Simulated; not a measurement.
**Si3N4 (P6_3/m): Si_i (6-fold void), q = +1**

How does the lattice of Si3N4 (P6_3/m) respond to Si_i (6-fold void) at charge +1, and which states lie at the filling edge? The model is a cell of 126 host atoms with 1 Si put in.

Program: an electronic-structure code. Level of theory: plane-wave PAW DFT, PBEsol; relaxation and single points of a defect supercell at fixed charge in a uniform background. Results are calculated unless marked as measured.

## Step 1: The structure

The cell holds 127 atoms: 55 Si and 72 N. Cell: a = 13.206 Å, b = 13.206 Å, c = 8.731 Å, α = 90.0°, β = 90.0°, γ = 120.0°. It derives from Si3N4 (space group P6_3/m). Nearest the centre at fractional (0.000, 1.000, 0.667): Si127 at 0.00 Å, N117 at 2.52 Å, N121 at 2.52 Å, N112 at 2.52 Å, N76 at 2.52 Å, N69 at 2.52 Å, N84 at 2.52 Å, Si102 at 2.79 Å. The cell carries charge +1.

Known beforehand: the electronic dielectric constant, (4.29, 4.29, 4.37), and the static one, (8.29, 8.29, 8.25), from a response run on this crystal (DFPT, PBEsol) at that run's own cell.

The cell's shortest repeat is 8.7 Å.

The total moment is held at 1 μB.

## Step 2: Geometry, PBEsol

Each atom starts 0.05 Å or so off its site in a random direction: a symmetric start keeps its symmetry, and would miss off-centre moves and Jahn–Teller distortions. Forces are taken at one point at (¼, ¼, ¼). The cell holds 1 electron fewer than the neutral one, with a uniform background that keeps it neutral on the whole. The electron count is odd, so at least one spin is unpaired; this run locks the moment at 1 μB.

File qp1_M1.relax/input.yaml:

```yaml
crystal:
  lattice:
    - [11.43668588, 6.60297367, 0.0]
    - [-11.43668588, 6.60297367, 0.0]
    - [0.0, 0.0, 8.73076733]
  atoms:
    - { symbol: Si, position: [0.01950046, 0.80655545, 0.25] }
    - { symbol: Si, position: [0.3528338, 0.47322211, 0.25] }
    - { symbol: Si, position: [0.68616713, 0.13988878, 0.25] }
    - { symbol: Si, position: [0.21294502, 0.01950046, 0.08333333] }
    - { symbol: Si, position: [0.54627835, 0.68616713, 0.08333333] }
    - { symbol: Si, position: [0.87961168, 0.3528338, 0.08333333] }
    - { symbol: Si, position: [0.13988878, 0.45372165, 0.08333333] }
    - { symbol: Si, position: [0.47322211, 0.12038832, 0.08333333] }
    - { symbol: Si, position: [0.80655545, 0.78705498, 0.08333333] }
    - { symbol: Si, position: [0.19344455, 0.21294502, 0.25] }
    - { symbol: Si, position: [0.52677789, 0.87961168, 0.25] }
    - { symbol: Si, position: [0.86011122, 0.54627835, 0.25] }
    - { symbol: Si, position: [0.12038832, 0.6471662, 0.25] }
    - { symbol: Si, position: [0.45372165, 0.31383287, 0.25] }
    - { symbol: Si, position: [0.78705498, 0.98049954, 0.25] }
    - { symbol: Si, position: [0.31383287, 0.86011122, 0.08333333] }
    - { symbol: Si, position: [0.6471662, 0.52677789, 0.08333333] }
    - { symbol: Si, position: [0.98049954, 0.19344455, 0.08333333] }
    - { symbol: "N", position: [0.0, 0.66666667, 0.25] }
    - { symbol: "N", position: [0.33333333, 0.33333333, 0.25] }
    - { symbol: "N", position: [0.66666667, 0.0, 0.25] }
    - { symbol: "N", position: [0.0, 0.33333333, 0.08333333] }
    - { symbol: "N", position: [0.33333333, 0.0, 0.08333333] }
    - { symbol: "N", position: [0.66666667, 0.66666667, 0.08333333] }
    - { symbol: "N", position: [0.21345843, 0.45653274, 0.25] }
    - { symbol: "N", position: [0.54679176, 0.12319941, 0.25] }
    - { symbol: "N", position: [0.8801251, 0.78986608, 0.25] }
    - { symbol: "N", position: [0.09025902, 0.8801251, 0.08333333] }
    - { symbol: "N", position: [0.42359235, 0.54679176, 0.08333333] }
    - { symbol: "N", position: [0.75692569, 0.21345843, 0.08333333] }
    - { symbol: "N", position: [0.12319941, 0.57640765, 0.08333333] }
    - { symbol: "N", position: [0.45653274, 0.24307431, 0.08333333] }
    - { symbol: "N", position: [0.78986608, 0.90974098, 0.08333333] }
    - { symbol: "N", position: [0.21013392, 0.09025902, 0.25] }
    - { symbol: "N", position: [0.54346726, 0.75692569, 0.25] }
    - { symbol: "N", position: [0.87680059, 0.42359235, 0.25] }
    - { symbol: "N", position: [0.1198749, 0.21013392, 0.08333333] }
    - { symbol: "N", position: [0.45320824, 0.87680059, 0.08333333] }
    - { symbol: "N", position: [0.78654157, 0.54346726, 0.08333333] }
    - { symbol: "N", position: [0.24307431, 0.78654157, 0.25] }
    - { symbol: "N", position: [0.57640765, 0.45320824, 0.25] }
    - { symbol: "N", position: [0.90974098, 0.1198749, 0.25] }
    - { symbol: Si, position: [0.01950046, 0.80655545, 0.58333333] }
    - { symbol: Si, position: [0.3528338, 0.47322211, 0.58333333] }
    - { symbol: Si, position: [0.68616713, 0.13988878, 0.58333333] }
    - { symbol: Si, position: [0.21294502, 0.01950046, 0.41666667] }
    - { symbol: Si, position: [0.54627835, 0.68616713, 0.41666667] }
    - { symbol: Si, position: [0.87961168, 0.3528338, 0.41666667] }
    - { symbol: Si, position: [0.13988878, 0.45372165, 0.41666667] }
    - { symbol: Si, position: [0.47322211, 0.12038832, 0.41666667] }
    - { symbol: Si, position: [0.80655545, 0.78705498, 0.41666667] }
    - { symbol: Si, position: [0.19344455, 0.21294502, 0.58333333] }
    - { symbol: Si, position: [0.52677789, 0.87961168, 0.58333333] }
    - { symbol: Si, position: [0.86011122, 0.54627835, 0.58333333] }
    - { symbol: Si, position: [0.12038832, 0.6471662, 0.58333333] }
    - { symbol: Si, position: [0.45372165, 0.31383287, 0.58333333] }
    - { symbol: Si, position: [0.78705498, 0.98049954, 0.58333333] }
    - { symbol: Si, position: [0.31383287, 0.86011122, 0.41666667] }
    - { symbol: Si, position: [0.6471662, 0.52677789, 0.41666667] }
    - { symbol: Si, position: [0.98049954, 0.19344455, 0.41666667] }
    - { symbol: "N", position: [0.0, 0.66666667, 0.58333333] }
    - { symbol: "N", position: [0.33333333, 0.33333333, 0.58333333] }
    - { symbol: "N", position: [0.66666667, 0.0, 0.58333333] }
    - { symbol: "N", position: [0.0, 0.33333333, 0.41666667] }
    - { symbol: "N", position: [0.33333333, 0.0, 0.41666667] }
    - { symbol: "N", position: [0.66666667, 0.66666667, 0.41666667] }
    - { symbol: "N", position: [0.21345843, 0.45653274, 0.58333333] }
    - { symbol: "N", position: [0.54679176, 0.12319941, 0.58333333] }
    - { symbol: "N", position: [0.8801251, 0.78986608, 0.58333333] }
    - { symbol: "N", position: [0.09025902, 0.8801251, 0.41666667] }
    - { symbol: "N", position: [0.42359235, 0.54679176, 0.41666667] }
    - { symbol: "N", position: [0.75692569, 0.21345843, 0.41666667] }
    - { symbol: "N", position: [0.12319941, 0.57640765, 0.41666667] }
    - { symbol: "N", position: [0.45653274, 0.24307431, 0.41666667] }
    - { symbol: "N", position: [0.78986608, 0.90974098, 0.41666667] }
    - { symbol: "N", position: [0.21013392, 0.09025902, 0.58333333] }
    - { symbol: "N", position: [0.54346726, 0.75692569, 0.58333333] }
    - { symbol: "N", position: [0.87680059, 0.42359235, 0.58333333] }
    - { symbol: "N", position: [0.1198749, 0.21013392, 0.41666667] }
    - { symbol: "N", position: [0.45320824, 0.87680059, 0.41666667] }
    - { symbol: "N", position: [0.78654157, 0.54346726, 0.41666667] }
    - { symbol: "N", position: [0.24307431, 0.78654157, 0.58333333] }
    - { symbol: "N", position: [0.57640765, 0.45320824, 0.58333333] }
    - { symbol: "N", position: [0.90974098, 0.1198749, 0.58333333] }
    - { symbol: Si, position: [0.01950046, 0.80655545, 0.91666667] }
    - { symbol: Si, position: [0.3528338, 0.47322211, 0.91666667] }
    - { symbol: Si, position: [0.68616713, 0.13988878, 0.91666667] }
    - { symbol: Si, position: [0.21294502, 0.01950046, 0.75] }
    - { symbol: Si, position: [0.54627835, 0.68616713, 0.75] }
    - { symbol: Si, position: [0.87961168, 0.3528338, 0.75] }
    - { symbol: Si, position: [0.13988878, 0.45372165, 0.75] }
    - { symbol: Si, position: [0.47322211, 0.12038832, 0.75] }
    - { symbol: Si, position: [0.80655545, 0.78705498, 0.75] }
    - { symbol: Si, position: [0.19344455, 0.21294502, 0.91666667] }
    - { symbol: Si, position: [0.52677789, 0.87961168, 0.91666667] }
    - { symbol: Si, position: [0.86011122, 0.54627835, 0.91666667] }
    - { symbol: Si, position: [0.12038832, 0.6471662, 0.91666667] }
    - { symbol: Si, position: [0.45372165, 0.31383287, 0.91666667] }
    - { symbol: Si, position: [0.78705498, 0.98049954, 0.91666667] }
    - { symbol: Si, position: [0.31383287, 0.86011122, 0.75] }
    - { symbol: Si, position: [0.6471662, 0.52677789, 0.75] }
    - { symbol: Si, position: [0.98049954, 0.19344455, 0.75] }
    - { symbol: "N", position: [0.0, 0.66666667, 0.91666667] }
    - { symbol: "N", position: [0.33333333, 0.33333333, 0.91666667] }
    - { symbol: "N", position: [0.66666667, 0.0, 0.91666667] }
    - { symbol: "N", position: [0.0, 0.33333333, 0.75] }
    - { symbol: "N", position: [0.33333333, 0.0, 0.75] }
    - { symbol: "N", position: [0.66666667, 0.66666667, 0.75] }
    - { symbol: "N", position: [0.21345843, 0.45653274, 0.91666667] }
    - { symbol: "N", position: [0.54679176, 0.12319941, 0.91666667] }
    - { symbol: "N", position: [0.8801251, 0.78986608, 0.91666667] }
    - { symbol: "N", position: [0.09025902, 0.8801251, 0.75] }
    - { symbol: "N", position: [0.42359235, 0.54679176, 0.75] }
    - { symbol: "N", position: [0.75692569, 0.21345843, 0.75] }
    - { symbol: "N", position: [0.12319941, 0.57640765, 0.75] }
    - { symbol: "N", position: [0.45653274, 0.24307431, 0.75] }
    - { symbol: "N", position: [0.78986608, 0.90974098, 0.75] }
    - { symbol: "N", position: [0.21013392, 0.09025902, 0.91666667] }
    - { symbol: "N", position: [0.54346726, 0.75692569, 0.91666667] }
    - { symbol: "N", position: [0.87680059, 0.42359235, 0.91666667] }
    - { symbol: "N", position: [0.1198749, 0.21013392, 0.75] }
    - { symbol: "N", position: [0.45320824, 0.87680059, 0.75] }
    - { symbol: "N", position: [0.78654157, 0.54346726, 0.75] }
    - { symbol: "N", position: [0.24307431, 0.78654157, 0.91666667] }
    - { symbol: "N", position: [0.57640765, 0.45320824, 0.91666667] }
    - { symbol: "N", position: [0.90974098, 0.1198749, 0.91666667] }
    - { symbol: Si, position: [0.0, 1.0, 0.666667] }
  host:
    repeats: [1, 1, 3]
    atoms:
      - { symbol: Si, position: [0.01950046, 0.80655545, 0.75] }
      - { symbol: Si, position: [0.3528338, 0.47322211, 0.75] }
      # ... 40 more atoms of the perfect host
total_charge: 1
basis:
  ecutwfc: 420
  xc_grid: 2
hamiltonian:
  xc: pbesol
  pseudopotentials: { kind: paw, paw: { folder: soft_1 }, xc_functional: pbe }
kpoints:
  mp_grid: { grid: [1, 1, 1], shift: [0.25, 0.25, 0.25] }
magnetization:
  spin_polarized: true
  initial_magnetization: 1
  spin_locking: { lock_magnetization: hard }
scf:
  occupations: { method: fixed }
  max_iter: 80
output:
  forces: true
  charged_corrections:
    epsilon: [4.29, 4.29, 4.37]
    static_epsilon: [8.29, 8.29, 8.25]
    defect_position: [0.0, 1.0, 0.666667]
relax:
  f_tol: 0.02
  max_steps: 80
  random_displacement: { amplitude: 0.05, seed: 1157 }
checkpoint:
  write: "../qp1_M1.relax.run"
  compress: false
  write_wavefunctions: true
  write_every: 100000
```

The run is started by

```bash
$ dft run input.yaml --threads 4 --pin off --max-ram 15073MiB --backend cpu --events-out ev --progress --plain --runs-dir out
```

Numbers of over 12 decimals in the logs are rounded to 6 here.

The program printed:

```text
[... repeated set-up lines and file paths are left out, and long positions are rounded to six places ...]
Engine: dft, aarch64-unknown-linux-gnu
Pseudopotentials: kind: paw
Pseudopotential: Si, paw, valence charge 4, recommended cutoff 420 eV (normal), soft_1/Si.paw
Pseudopotential: N, paw, valence charge 5, recommended cutoff 420 eV (normal), soft_1/N.paw
Functional definition: PBEsol
  exchange = pbesol_x
  correlation = pbesol_c
Crystal: 127 atoms, lattice volume = 1318.628 Å³
Basis set: ecut = 420 eV, 25805 PW (Γ), exchange–correlation on 180×180×120 points (8 copies of the dense FFT grid, shifted against one another)
Bands: 417, of which v1, the nominal top of the filled ones, is band 290 counted from 1 (289 counted from 0)
Symmetry: 1 space group operations
k-points: 1
Non-local potential: Si, projectors of the file, l = 0: 2, l = 1: 2, l = 2: 1
Non-local potential: N, projectors of the file, l = 0: 2, l = 1: 2, l = 2: 1
PAW form: soft (Blöchl's): semilocal exchange-correlation on the pseudo side does not see the compensation charge
PAW frozen core: Si, regenerated for the run's functional, and the local potential with it (the file was generated under x = pbe(κ = 0.804, μ = 0.219515), c = pbe(β = 0.066725))
PAW frozen core: N, regenerated for the run's functional, and the local potential with it (the file was generated under x = pbe(κ = 0.804, μ = 0.219515), c = pbe(β = 0.066725))
PAW one-centre angular grid: Si, 110 points (default); XC on 64 Gauss nodes
PAW one-centre angular grid: N, 110 points (default); XC on 64 Gauss nodes
Initial density: superposition of atomic densities (chi_scale 0.1, normalization cell, long waves kept (reshape's long-wave potential 0.19 eV rms))
Starting moments: Σ|m| = 1 μB on 127 of 127 sites
Initial wavefunctions: pseudopotential atomic-orbital guess
Functional: x = pbesol(κ = 0.804, μ = 0.123457), c = pbesol(β = 0.046)
SCF iter   1: F=—  HF=-61683.450776 eV  |F-HF|=—  |Δ(HF+E_count)|=         —  Δρ=7.49e-2 (↑7.45e-2 ↓7.49e-2)  dr2=3.08e2  dr2_m=9.02e-2  M=1.000 μB ∫|m|=1.024 μB  β_m=0.30  ethr=3.10e-3  ⟨swp⟩=6.0  Hψ=3310  notcnv=0  defer=250
preconditioner: auto → Resta (q_TF=auto, 2.379 Å⁻¹)  ε∞=3.6  [insulator: Δε(μ)=0.943 eV  Ē_g=15.322 eV  n_scr=282 (ndim 8)  ℏωp=24.6 eV  f_vac=0.008  ε∞_Penn≈3.6]
spin=Collinear: Resta preconditioning applied to the charge; magnetization (m = ρ↑ − ρ↓) channel mixes plain (no charge-response kernel on spin).
SCF iter   2: F=—  HF=-61608.623586 eV  |F-HF|=—  |Δ(HF+E_count)|=    7.48e1  Δρ=3.82e-2 (↑3.79e-2 ↓3.82e-2)  dr2=7.77e1  dr2_m=4.82e-2  M=1.000 μB ∫|m|=1.020 μB  β_m=0.44  ethr=3.10e-3  ⟨swp⟩=3.0  Hψ=1441  notcnv=0  defer=250
SCF iter   3: F=—  HF=-61586.645170 eV  |F-HF|=—  |Δ(HF+E_count)|=    2.20e1  Δρ=1.41e-2 (↑1.41e-2 ↓1.40e-2)  dr2=5.33e0  dr2_m=8.22e-3  M=1.000 μB ∫|m|=1.076 μB  β_m=0.70  ethr=3.10e-3  ⟨swp⟩=3.0  Hψ=1302  notcnv=0  defer=250
SCF iter   4: F=—  HF=-61585.742333 eV  |F-HF|=—  |Δ(HF+E_count)|=   9.03e-1  Δρ=1.39e-3 (↑1.39e-3 ↓1.38e-3)  dr2=1.17e-1  dr2_m=9.52e-5  M=1.000 μB ∫|m|=1.072 μB  β_m=0.75  ethr=9.20e-4  ⟨swp⟩=2.5  Hψ=856  notcnv=0  defer=250
SCF iter   5: F=—  HF=-61585.776749 eV  |F-HF|=—  |Δ(HF+E_count)|=   3.44e-2  Δρ=6.96e-4 (↑6.66e-4 ↓6.96e-4)  dr2=2.54e-2  dr2_m=2.95e-5  M=1.000 μB ∫|m|=1.056 μB  β_m=0.81  ethr=2.02e-5  ⟨swp⟩=3.0  Hψ=1169  notcnv=0  defer=251
SCF iter   6: F=—  HF=-61585.786837 eV  |F-HF|=—  |Δ(HF+E_count)|=   1.01e-2  Δρ=3.53e-4 (↑3.47e-4 ↓3.53e-4)  dr2=7.26e-3  dr2_m=2.69e-6  M=1.000 μB ∫|m|=1.053 μB  β_m=0.81  ethr=4.39e-6  ⟨swp⟩=2.0  Hψ=1155  notcnv=0  defer=251
SCF iter   7: F=—  HF=-61585.789142 eV  |F-HF|=—  |Δ(HF+E_count)|=   2.31e-3  Δρ=7.95e-5 (↑7.81e-5 ↓7.95e-5)  dr2=6.40e-4  dr2_m=2.99e-7  M=1.000 μB ∫|m|=1.052 μB  β_m=0.91  ethr=1.25e-6  ⟨swp⟩=2.0  Hψ=1146  notcnv=0  defer=251
[...]
Magnetization: 1.0000 μB (290.0000 up, 289.0000 down)
Absolute magnetization: 1.0558 μB (∫|ρ↑−ρ↓|, with the PAW one-centre terms)
Spin contamination: 0.0037 ħ² per cell (⟨S²⟩ above its minimum at these occupations)
Per-site moments (μB) at R_I (Å): [(0.000329641, 0.713683), (1.488244097998435e-5, 0.715427), (5.640520031018245e-5, 0.715137), [... 124 left out ...]
Free energy (F): -61591.078410 eV
Harris-Foulkes:  -61591.078410 eV  (|F-HF|=1.62e-9)
Internal energy: -61591.078410 eV  (E = F + TS)
E sigma→0 (E₀):  -61591.078410 eV
Fermi energy:    10.420987 (↑ 10.420987, ↓ 8.283863) eV
--- Per-component energies (eV) ---
  E_band       = 576.425701
  E_kinetic    = 11978.480689
  E_local      = -17931.723897  (includes V_loc(G=0)·N_el)
  E_nonlocal   = 3693.129779
  E_hartree    = 6301.665882
  E_xc         = -7422.595355
  E_vxc        = -8169.935028  (∫ρ·V_xc dr)
  E_paw        = -36290.114646  (= ΣΔE_a)
  E_vpaw       = -1596.921612  (= ΣTr[D̂ρ^β])
  E_aug_tail   = 0.064539  (compensation charges beyond the density's cutoff)
  E_ewald      = -21923.744354
  E_core_change = 3.758953  (= ΣΔE_core)
  E_smearing   = -0.000000  (= −TS)
  E_closure    = -0.000000  (closes the sum)
  E_deformation_potential = 16.468684  (in the stress; not in F)
  Σ components = -61591.078410   (vs F -61591.078410, Δ=0.00e0)
--- Forces (eV/Å), atoms counted from 1 ---
  atom   1  Si     0.00172035     0.00143471    -0.00019583
  atom   2  Si    -0.00322560     0.00220608     0.00137269
  [... 66 atoms left out ...]
  atom  69  N     -0.00429016    -0.00300534     0.00121513
  [... 6 atoms left out ...]
  atom  76  N      0.00534657    -0.00060207     0.00021875
  [... 7 atoms left out ...]
  atom  84  N     -0.00066444     0.00132893    -0.00405203
  [... 3 atoms left out ...]
  atom  88  Si     0.00210887     0.00131469    -0.00582560
  [... 4 atoms left out ...]
  atom  93  Si    -0.00121873    -0.00338724     0.00025493
  [... 8 atoms left out ...]
  atom 102  Si     0.00183165     0.00156545    -0.00099223
  [... 9 atoms left out ...]
  atom 112  N     -0.00314928    -0.00521628     0.00166799
  [... 4 atoms left out ...]
  atom 117  N     -0.00198628     0.00181607     0.00243685
  [... 3 atoms left out ...]
  atom 121  N      0.00271683     0.00372374     0.00106524
  [... 5 atoms left out ...]
  atom 127  Si    -0.00011668    -0.00257291     0.00634288
  max |Σ_I F_I| component: 2.83e-5 eV/Å
--- Charged-cell corrections in eV (Makov–Payne, q = +1.000 e, ε = [8.290, 8.290, 8.250]) ---
  F (periodic)     = -61591.078410  (uncorrected; the corrections below are reported, never added to it)
  E_corr1          = +0.218289  (monopole, q²α_M/2ε̄L, of the cell on which ε is isotropic)
  F Makov-Payne    = -61590.860120  (F + E_corr1; no measured alignment; for a localised charge, not one spread in a band: unchecked)
  no potential alignment in this run, which stands beside a crystal: run the host's input off dft write-host-input, and read the two finished runs by dft place-levels (neither reads a slab, a wire or a sheet, whose cell leaves a vacuum)
--- Band table (eV) ---
  k-point 0 ↑: bands = ["-9.7302", "-9.5578", "-9.5097", "-9.0857", [... 409 left out ...] "17.2888", "17.3013", "17.3077", "17.3369"]
  k-point 0 ↓: bands = ["-9.7221", "-9.5522", "-9.5068", "-9.0785", [... 409 left out ...] "17.2955", "17.3100", "17.3149", "17.3410"]
--- Relaxed structure (6 steps of the walk, 5 accepted, 0 SCFs on fresh bases) ---
  F+E_penalty+E_count = -61591.07840998 eV   max|allowed force component| = 6.343e-3 eV/Å
  atoms:
    - { symbol: Si, position: [0.019978, 0.806417, 0.249384] }
    - { symbol: Si, position: [0.352970, 0.473345, 0.249806] }
    [... 66 atoms left out ...]
    - { symbol: N, position: [0.880515, 0.788023, 0.586069] }
    [... 6 atoms left out ...]
    - { symbol: N, position: [0.211781, 0.092003, 0.586105] }
    [... 7 atoms left out ...]
    - { symbol: N, position: [0.908028, 0.119440, 0.586156] }
    [... 3 atoms left out ...]
    - { symbol: Si, position: [0.218467, 0.021176, 0.752576] }
    [... 4 atoms left out ...]
    - { symbol: Si, position: [0.803109, 0.781546, 0.752504] }
    [... 8 atoms left out ...]
    - { symbol: Si, position: [0.978795, 0.196962, 0.752595] }
    [... 9 atoms left out ...]
    - { symbol: N, position: [0.092324, 0.880219, 0.747611] }
    [... 4 atoms left out ...]
    - { symbol: N, position: [0.788289, 0.907700, 0.747640] }
    [... 3 atoms left out ...]
    - { symbol: N, position: [0.119706, 0.211618, 0.747583] }
    [... 5 atoms left out ...]
    - { symbol: Si, position: [0.000341, 1.000170, 0.665791] }
[key lines of the parts left out:]
SCF converged after 8 iterations
```

It took 5.4 min on 4 threads of Arm Neoverse V2, shared host; peak memory 5.6 GiB; 21 min of CPU time.

Relaxation path:

| step | energy less that of the first step (eV) | largest force component (eV/Å) |
| --- | --- | --- |
| 1 | 0.0000 | 3.1076 |
| 2 | -3.4571 | 1.9114 |
| 3 | -5.2618 | 0.1832 |
| 4 | -5.2492 | 0.3776 |
| 5 | -5.2854 | 0.0551 |
| 6 | -5.2882 | 0.0063 |

Relaxation step 4 was tried and not accepted.

The atoms that moved most (Å, from the sites as typed, ahead of the random displacement, the mean shift of all atoms taken out):

| atom | dx | dy | dz | length |
| --- | --- | --- | --- | --- |
| Si52 | -0.021 | 0.061 | -0.021 | 0.068 |
| Si57 | -0.042 | -0.049 | -0.020 | 0.067 |
| Si43 | 0.063 | -0.012 | -0.020 | 0.067 |
| Si102 | -0.062 | 0.012 | 0.021 | 0.067 |
| Si88 | 0.041 | 0.047 | 0.021 | 0.066 |
| Si93 | 0.021 | -0.059 | 0.020 | 0.066 |
| N112 | 0.020 | 0.014 | -0.023 | 0.033 |
| N69 | 0.023 | -0.010 | 0.022 | 0.033 |

The largest force component ends at 0.0063 eV/Å, within the tolerance of 0.02 eV/Å. The energy fell by 5.29 eV, counted from the randomly displaced start.

Neighbours of Si127 at the end:

| atom | distance (Å) |
| --- | --- |
| N76 | 2.523 |
| N84 | 2.524 |
| N121 | 2.528 |
| N69 | 2.531 |
| N112 | 2.534 |
| N117 | 2.535 |
| Si52 | 2.850 |
| Si57 | 2.853 |
| Si43 | 2.854 |
| Si102 | 2.855 |
| Si88 | 2.855 |
| Si93 | 2.859 |

(Part 1 of 2 ends here.)

[Logs are printed without paths, hosts, clocks, repeated set-up lines and the standing remarks that a program may print on its own settings, such as how far it seeks lower states.]

[Hosts, paths, dates, database ids (printed as entryN), source tags and the programs' standing remarks are cut or masked in the printed files.]

[A defect's name tells the site on which it was built; relaxed atoms can leave that site.]

[For some hosts the program warned that the k-mesh of the response run may be too coarse for force constants and the static dielectric constant; such warnings are not shown here.]
